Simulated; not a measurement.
## Ge_B (+1) in a 54-atom cell of BP (F-43m)

Aim: the structure, spin and electronic states of Ge_B in BP (F-43m) with charge +1. The model is a cell of 54 host atoms with 1 B taken out and 1 Ge put in.

Main program and level: unnamed code; plane-wave PAW DFT, r2SCAN; relaxation and single points of a defect supercell at fixed charge in a uniform background.

### Step 1. Starting point

The cell holds 54 atoms: 26 B, 27 P and 1 Ge. Its edges and angles: a = 9.623 Å, b = 9.623 Å, c = 9.623 Å, α = 60.0°, β = 60.0°, γ = 60.0°. It derives from BP (space group F-43m). Nearest the centre at fractional (0.667, 0.333, 0.667): Ge47 at 0.00 Å, P22 at 1.96 Å, P40 at 1.96 Å, P24 at 1.96 Å, P28 at 1.96 Å, B41 at 3.21 Å, B35 at 3.21 Å, B29 at 3.21 Å. The cell carries charge +1.

As a file:

```xyz
54
Lattice="0.0000 6.8046 6.8046 6.8046 0.0000 6.8046 6.8046 6.8046 0.0000" Properties=species:S:1:pos:R:3 pbc="T T T"
B     0.0000    0.0000    0.0000
P     3.4023    3.4023    3.4023
B     2.2682    2.2682    0.0000
P     5.6705    5.6705    3.4023
B     4.5364    4.5364    0.0000
P     7.9386    7.9386    3.4023
B     2.2682    0.0000    2.2682
P     5.6705    3.4023    5.6705
B     4.5364    2.2682    2.2682
P     7.9386    5.6705    5.6705
B     6.8046    4.5364    2.2682
P    10.2068    7.9386    5.6705
B     4.5364    0.0000    4.5364
P     7.9386    3.4023    7.9386
B     6.8046    2.2682    4.5364
P    10.2068    5.6705    7.9386
B     9.0727    4.5364    4.5364
P    12.4750    7.9386    7.9386
B     0.0000    2.2682    2.2682
P     3.4023    5.6705    5.6705
B     2.2682    4.5364    2.2682
P     5.6705    7.9386    5.6705
B     4.5364    6.8046    2.2682
P     7.9386   10.2068    5.6705
B     2.2682    2.2682    4.5364
P     5.6705    5.6705    7.9386
B     4.5364    4.5364    4.5364
P     7.9386    7.9386    7.9386
B     6.8046    6.8046    4.5364
P    10.2068   10.2068    7.9386
B     4.5364    2.2682    6.8046
P     7.9386    5.6705   10.2068
B     6.8046    4.5364    6.8046
P    10.2068    7.9386   10.2068
B     9.0727    6.8046    6.8046
P    12.4750   10.2068   10.2068
B     0.0000    4.5364    4.5364
P     3.4023    7.9386    7.9386
B     2.2682    6.8046    4.5364
P     5.6705   10.2068    7.9386
B     4.5364    9.0727    4.5364
P     7.9386   12.4750    7.9386
B     2.2682    4.5364    6.8046
P     5.6705    7.9386   10.2068
B     4.5364    6.8046    6.8046
P     7.9386   10.2068   10.2068
Ge    6.8046    9.0727    6.8046
P    10.2068   12.4750   10.2068
B     4.5364    4.5364    9.0727
P     7.9386    7.9386   12.4750
B     6.8046    6.8046    9.0727
P    10.2068   10.2068   12.4750
B     9.0727    9.0727    9.0727
P    12.4750   12.4750   12.4750
```

Screening for the image-charge correction: ε∞ = 9.31, ε0 = 9.42, computed on the host (DFPT, PBEsol, on the r2SCAN cell), and a cell off the functional's own equilibrium shifts the ionic part.

The cell's shortest repeat is 9.6 Å.

### Step 2. Relaxing the atoms, r2SCAN

Each atom starts 0.05 Å or so off its site in a random direction: a symmetric start keeps its symmetry, and would miss off-centre moves and Jahn–Teller distortions. Forces are taken on a 2×2×2 shifted mesh. The cell holds 1 electron fewer than the neutral one, with a uniform background that keeps it neutral on the whole.

File qp1.relax/input.yaml:

```yaml
crystal:
  lattice:
    - [0.0, 2.26818541, 2.26818541]
    - [2.26818541, 0.0, 2.26818541]
    - [2.26818541, 2.26818541, 0.0]
  atoms:
    - { symbol: B, position: [0.0, 0.0, 0.0] }
    - { symbol: P, position: [0.75, 0.75, 0.75] }
  supercell: [3, 3, 3]
  defects: [{ substitution: { at: 46, symbol: Ge } }]
total_charge: 1
basis:
  ecutwfc: 500
  xc_grid: 2
hamiltonian:
  xc: r2scan
  pseudopotentials: { kind: paw, paw: { folder: soft_1 } }
kpoints:
  mp_grid: { grid: [2, 2, 2], shift: [0.5, 0.5, 0.5] }
scf:
  occupations: { method: fixed }
  max_iter: 60
output:
  forces: true
  charged_corrections: { epsilon: 9.31, static_epsilon: 9.42 }
relax:
  f_tol: 0.02
  max_steps: 80
  random_displacement: { amplitude: 0.05, seed: 5642 }
checkpoint:
  write: "../qp1.relax.run"
  compress: false
  write_wavefunctions: true
  write_every: 100000
```

Run with:

```bash
$ dft run input.yaml --threads 4 --pin off --max-ram 7536MiB --backend cpu --events-out ev --progress --plain --runs-dir out
```

Numbers of over 12 decimals in the logs are rounded to 6 here.

Output:

```text
[... repeated set-up lines and file paths are left out, and long positions are rounded to six places ...]
Engine: dft, aarch64-unknown-linux-gnu
Pseudopotentials: kind: paw
Pseudopotential: B, paw, valence charge 3, recommended cutoff 500 eV (meta_gga), soft_1/B.paw
Pseudopotential: P, paw, valence charge 5, recommended cutoff 500 eV (meta_gga), soft_1/P.paw
Pseudopotential: Ge, paw, valence charge 14, recommended cutoff 500 eV (meta_gga), soft_1/Ge.paw
Functional definition: r2SCAN
  parameter k0 = 0.174
  parameter k1 = 0.065
  parameter a1 = 4.9479
  exchange = r2scan_x(k0 = k0, k1 = k1, a1 = a1)
  correlation = r2scan_c
Crystal: 54 atoms, lattice volume = 630.129 Å³
Basis set: ecut = 500 eV, 16049 PW (Γ), exchange–correlation on 144×144×144 points (8 copies of the dense FFT grid, shifted against one another)
Bands: 167, of which v1, the nominal top of the filled ones, is band 113 counted from 1 (112 counted from 0)
Symmetry: 1 space group operations
k-points: 4 of 8 (time reversal used)
Non-local potential: B, projectors of the file, l = 0: 2, l = 1: 2, l = 2: 1
Non-local potential: P, projectors of the file, l = 0: 2, l = 1: 2, l = 2: 1
Non-local potential: Ge, projectors of the file, l = 0: 2, l = 1: 2, l = 2: 3, l = 3: 1
PAW form: soft (Blöchl's): semilocal exchange-correlation on the pseudo side does not see the compensation charge
PAW frozen core: B, regenerated for the run's functional (the file was generated under x = pbe(κ = 0.804, μ = 0.219515), c = pbe(β = 0.066725))
PAW frozen core: P, regenerated for the run's functional (the file was generated under x = pbe(κ = 0.804, μ = 0.219515), c = pbe(β = 0.066725))
PAW frozen core: Ge, regenerated for the run's functional (the file was generated under x = pbe(κ = 0.804, μ = 0.219515), c = pbe(β = 0.066725))
PAW one-centre angular grid: B, 302 points (default); XC on 223 of its mesh's 2233 points in the sphere
PAW one-centre angular grid: P, 302 points (default); XC on 160 Gauss nodes
PAW one-centre angular grid: Ge, 590 points (default); XC on 160 Gauss nodes
Initial density: superposition of atomic densities (chi_scale 0.1, normalization cell, long waves kept (reshape's long-wave potential 0.04 eV rms))
Initial wavefunctions: pseudopotential atomic-orbital guess
Functional: x = r2scan, c = r2scan; τ floored in thin density (d = 2e-4 eV/Å³)
SCF iter   1: F=—  HF=-28910.288771 eV  |F-HF|=—  |Δ(HF+E_count)|=         —  Δρ=8.67e-2  dr2=5.06e1  dr2_τ=5.60e0  ethr=3.10e-3  ⟨swp⟩=6.0  Hψ=2447  notcnv=0  defer=202
preconditioner: auto → Resta (q_TF=auto, 2.300 Å⁻¹)  ε∞=4.4  [insulator: Δε(μ)=2.079 eV  Ē_g=11.725 eV  n_scr=136 (ndim 8)  ℏωp=21.7 eV  f_vac=0.000  ε∞_Penn≈4.4]
SCF iter   2: F=—  HF=-28900.914763 eV  |F-HF|=—  |Δ(HF+E_count)|=    9.37e0  Δρ=4.35e-2  dr2=1.13e1  dr2_τ=2.44e-1  ethr=3.10e-3  ⟨swp⟩=2.8  Hψ=1172  notcnv=0  defer=206
SCF iter   3: F=—  HF=-28899.841226 eV  |F-HF|=—  |Δ(HF+E_count)|=    1.07e0  Δρ=8.48e-3  dr2=5.04e-1  dr2_τ=1.85e-2  ethr=3.10e-3  ⟨swp⟩=3.0  Hψ=941  notcnv=0  defer=195
SCF iter   4: F=—  HF=-28899.854825 eV  |F-HF|=—  |Δ(HF+E_count)|=   1.36e-2  Δρ=1.65e-3  dr2=1.07e-2  dr2_τ=6.63e-4  ethr=2.23e-4  ⟨swp⟩=3.0  Hψ=951  notcnv=0  defer=208
SCF iter   5: F=—  HF=-28899.858838 eV  |F-HF|=—  |Δ(HF+E_count)|=   4.01e-3  Δρ=6.29e-4  dr2=1.93e-3  dr2_τ=6.78e-5  ethr=4.73e-6  ⟨swp⟩=3.0  Hψ=1043  notcnv=0  defer=208
SCF iter   6: F=—  HF=-28899.856834 eV  |F-HF|=—  |Δ(HF+E_count)|=   2.00e-3  Δρ=1.32e-4  dr2=7.57e-5  dr2_τ=3.74e-6  ethr=8.53e-7  ⟨swp⟩=2.2  Hψ=1129  notcnv=0  defer=208
SCF iter   7: F=-28899.856843 eV  HF=-28899.856842 eV  |F-HF|=4.53e-7  |Δ(HF+E_count)|=   8.26e-6  Δρ=2.44e-5  dr2=2.22e-6  dr2_τ=2.09e-7  ethr=4.42e-9  ⟨swp⟩=6.0  Hψ=2540  notcnv=0
SCF 1 converged in 7 iterations: F = -28899.856843 eV  dr2 = 2.22e-6
  greatest PAW one-centre occupation: 0.998 electrons in one spin orbital (limit 2), on the Ge atom at site 46 (counted from 0), in its partial waves of l = 2
relax step   1: F+E_penalty+E_count = -28899.85684261 eV  Δ(F+E_penalty+E_count) = +0.000e0 eV  max|allowed force component| = 5.994e0 eV/Å  Δτ_max = 0.0000 Å  (7 SCF iters, dr2 threshold 1.00e-5 eV, accepted)
[... the SCF cycles and remarks between the steps are left out from here to the last step ...]
relax step   2: F+E_penalty+E_count = -28903.87680337 eV  Δ(F+E_penalty+E_count) = -4.020e0 eV  max|allowed force component| = 1.177e0 eV/Å  Δτ_max = 0.1949 Å  (6 SCF iters, dr2 threshold 1.00e-4 eV, accepted)
relax step   3: F+E_penalty+E_count = -28904.42624426 eV  Δ(F+E_penalty+E_count) = -5.494e-1 eV  max|allowed force component| = 7.415e-2 eV/Å  Δτ_max = 0.0622 Å  (5 SCF iters, dr2 threshold 8.66e-5 eV, accepted)
SCF iter   1: F=—  HF=-28904.428213 eV  |F-HF|=—  |Δ(HF+E_count)|=         —  Δρ=4.50e-4  dr2=1.09e-3  dr2_τ=4.94e-4  ethr=7.01e-6  ⟨swp⟩=6.0  Hψ=1334  notcnv=0  defer=207
SCF iter   2: F=—  HF=-28904.428455 eV  |F-HF|=—  |Δ(HF+E_count)|=   2.43e-4  Δρ=2.46e-4  dr2=2.52e-4  dr2_τ=1.80e-6  ethr=4.81e-7  ⟨swp⟩=2.2  Hψ=963  notcnv=0  defer=207
SCF iter   3: F=—  HF=-28904.428447 eV  |F-HF|=—  |Δ(HF+E_count)|=   8.95e-6  Δρ=3.64e-5  dr2=5.60e-6  dr2_τ=2.54e-7  ethr=1.12e-7  ⟨swp⟩=2.0  Hψ=933  notcnv=0  defer=207
SCF iter   4: F=—  HF=-28904.428247 eV  |F-HF|=—  |Δ(HF+E_count)|=   2.00e-4  Δρ=6.81e-6  dr2=2.35e-7  dr2_τ=1.36e-8  ethr=2.48e-9  ⟨swp⟩=2.2  Hψ=892  notcnv=0  defer=207
SCF iter   5: F=-28904.428247 eV  HF=-28904.428247 eV  |F-HF|=4.13e-9  |Δ(HF+E_count)|=   1.33e-7  Δρ=1.62e-6  dr2=1.33e-8  dr2_τ=7.39e-10  ethr=4.42e-11  ⟨swp⟩=5.0  Hψ=2148  notcnv=0
SCF 4 converged in 5 iterations: F = -28904.428247 eV  dr2 = 1.33e-8
relax step   4: F+E_penalty+E_count = -28904.42824705 eV  Δ(F+E_penalty+E_count) = -2.003e-3 eV  max|allowed force component| = 1.492e-2 eV/Å  Δτ_max = 0.0078 Å  (5 SCF iters, accepted)
NSCF: frozen V_eff on 4 k-points
the band table was solved once a step of the walk had ended and its energy, with any forces and stress, was formed, with the checks that follow a solve (3993 applications of the Hamiltonian). They found nothing against the state; [...]
iter 1 solved again at ethr=5.91e-12 eV; its pass at ethr=3.10e-3 eV (dr2=1.34e-8 eV) is discarded
SCF iter   1: F=—  HF=-28904.428247 eV  |F-HF|=—  |Δ(HF+E_count)|=         —  Δρ=1.62e-6  dr2=1.34e-8  dr2_τ=7.40e-10  ethr=5.91e-12  ⟨swp⟩=1.0  Hψ=1868  notcnv=0
SCF iter   2: F=-28904.428247 eV  HF=-28904.428247 eV  |F-HF|=3.14e-9  |Δ(HF+E_count)|=   4.49e-9  Δρ=9.77e-7  dr2=4.47e-9  dr2_τ=9.75e-11  ethr=5.91e-12  ⟨swp⟩=3.0  Hψ=1588  notcnv=0
SCF 5 converged in 2 iterations: F = -28904.428247 eV  dr2 = 4.47e-9
NSCF: frozen V_eff on 4 k-points
the band table was solved once a step of the walk had ended and its energy, with any forces and stress, was formed, with the checks that follow a solve (2496 applications of the Hamiltonian). They found nothing against the state; [...]
SCF converged after 2 iterations
Free energy (F): -28904.428247 eV
Harris-Foulkes:  -28904.428247 eV  (|F-HF|=3.14e-9)
Internal energy: -28904.428247 eV  (E = F + TS)
E sigma→0 (E₀):  -28904.428247 eV
Fermi energy:    9.273808 eV
--- Per-component energies (eV) ---
  E_band       = 400.598110
  E_kinetic    = 3308.781432
  E_local      = -4314.332528  (includes V_loc(G=0)·N_el)
  E_nonlocal   = 1261.074038
  E_hartree    = 1777.835577
  E_xc         = -2772.980992
  E_vxc        = -2966.988709  (∫ρ·V_xc dr)
  E_paw        = -19379.807080  (= ΣΔE_a)
  E_vpaw       = -578.291305  (= ΣTr[D̂ρ^β])
  E_aug_tail   = 0.000003  (compensation charges beyond the density's cutoff)
  E_vtau       = 134.684171  (kinetic-family band-sum trace: ∫τ·v_τ [+ j·A + Jᵃ·Aᵃ] dr)
  E_ewald      = -8780.980697
  E_core_change = -4.017999  (= ΣΔE_core)
  E_smearing   = -0.000000  (= −TS)
  E_closure    = 0.000000  (closes the sum)
  E_deformation_potential = 16.538383  (in the stress; not in F)
  Σ components = -28904.428247   (vs F -28904.428247, Δ=0.00e0)
--- Forces (eV/Å), atoms counted from 1 ---
  atom   1  B     -0.00040679    -0.00119609    -0.00128351
  atom   2  P      0.00159997     0.00158364     0.00330034
  [... 19 atoms left out ...]
  atom  22  P     -0.00172971     0.00031127     0.00037272
  [... 1 atom left out ...]
  atom  24  P      0.00505590     0.00683686    -0.00600144
  atom  25  B     -0.00156320     0.00227447     0.00233425
  [... 2 atoms left out ...]
  atom  28  P      0.01057772    -0.00699074     0.01488225
  atom  29  B      0.00212169    -0.00505000    -0.00037842
  [... 5 atoms left out ...]
  atom  35  B      0.00172456     0.00273002     0.00246874
  [... 4 atoms left out ...]
  atom  40  P      0.00143179    -0.00080631    -0.00251241
  atom  41  B     -0.00489478     0.00232259    -0.00221476
  [... 3 atoms left out ...]
  atom  45  B     -0.00306360    -0.00393371     0.00303963
  [... 1 atom left out ...]
  atom  47  Ge     0.00157310     0.00803150    -0.00170638
  [... 7 atoms left out ...]
  max |Σ_I F_I| component: 2.85e-3 eV/Å
--- Charged-cell corrections in eV (Makov–Payne, q = +1.000 e, ε = 9.420) ---
  F (periodic)     = -28904.428247  (uncorrected; the corrections below are reported, never added to it)
  E_corr1          = +0.257494  (monopole, q²α_M/2εL)
  F Makov-Payne    = -28904.170753  (F + E_corr1; no measured alignment; for a localised charge, not one spread in a band: unchecked)
  no potential alignment in this run, which stands beside a crystal: run the host's input off dft write-host-input, and read the two finished runs by dft place-levels (neither reads a slab, a wire or a sheet, whose cell leaves a vacuum)
--- Band table (eV) ---
  k-point 0: bands = ["-15.9480", "-15.9463", "-15.9461", "-15.8805", [... 159 left out ...] "15.4985", "15.9310", "15.9619", "15.9622"]
  k-point 1: bands = ["-15.9480", "-15.9463", "-15.9461", "-15.8805", [... 159 left out ...] "15.7899", "15.9493", "15.9619", "16.0362"]
  [... further k-points left out ...]
--- Relaxed structure (4 steps of the walk, 4 accepted, 0 SCFs on fresh bases) ---
  F+E_penalty+E_count = -28904.42824705 eV   max|allowed force component| = 1.492e-2 eV/Å
  atoms:
    - { symbol: B, position: [0.000471, -0.000181, 0.001005] }
    - { symbol: P, position: [0.249865, 0.250308, 0.250422] }
    [... 19 atoms left out ...]
    - { symbol: P, position: [0.573845, 0.240539, 0.574424] }
    [... 1 atom left out ...]
    - { symbol: P, position: [0.574126, 0.240854, 0.945412] }
    - { symbol: B, position: [0.329060, 0.334019, 0.004034] }
    [... 2 atoms left out ...]
    - { symbol: P, position: [0.574113, 0.611547, 0.574674] }
    - { symbol: B, position: [0.329018, 0.333957, 0.667869] }
    [... 5 atoms left out ...]
    - { symbol: B, position: [0.329065, 0.670147, 0.667862] }
    [... 4 atoms left out ...]
    - { symbol: P, position: [0.944997, 0.240801, 0.574632] }
    - { symbol: B, position: [0.667287, -0.004289, 0.667858] }
    [... 3 atoms left out ...]
    - { symbol: B, position: [0.667288, 0.333973, 0.329592] }
    [... 1 atom left out ...]
    - { symbol: Ge, position: [0.666705, 0.333324, 0.667124] }
    [... 7 atoms left out ...]
```

Wall time 2.1 min (4 threads of Arm Neoverse V1, shared host); peak memory 3.1 GiB.

Step by step:

```csv
step,energy less that of the first step (eV),largest force component (eV/Å)
1,0.0000,5.9937
2,-4.0200,1.1774
3,-4.5694,0.0742
4,-4.5714,0.0149
```

The atoms that moved most (Å, from the sites as typed, ahead of the random displacement, the mean shift of all atoms taken out):

```csv
atom,dx,dy,dz,length
P22,-0.130,-0.130,-0.131,0.226
P40,-0.127,0.128,0.129,0.222
P24,0.128,0.128,-0.127,0.221
P28,0.128,-0.127,0.128,0.221
B43,0.027,0.027,0.009,0.039
B11,0.009,0.027,0.027,0.039
B53,0.027,0.009,0.027,0.039
B29,0.007,-0.026,-0.027,0.038
```

The largest force component ends at 0.0149 eV/Å, within the tolerance of 0.02 eV/Å. The energy fell by 4.57 eV, counted from the randomly displaced start.

Neighbours of Ge47 at the end:

```
atom  distance (Å)
 P28         2.186
 P24         2.187
 P40         2.187
 P22         2.187
 B45         3.242
 B41         3.243
 B29         3.243
  B9         3.244
  B5         3.244
 B51         3.245
 B37         3.245
 B35         3.245
 B25         3.246
 B11         3.248
 B53         3.248
 B43         3.249
```

(Continued in part 2 of 2.)

[Logs are printed without paths, hosts, clocks, repeated set-up lines and the standing remarks that a program may print on its own settings, such as how far it seeks lower states.]

[Hosts, paths, dates, database ids (printed as entryN), source tags and the programs' standing remarks are cut or masked in the printed files.]

[A defect's name tells the site on which it was built; relaxed atoms can leave that site.]

[For some hosts the program warned that the k-mesh of the response run may be too coarse for force constants and the static dielectric constant; such warnings are not shown here.]
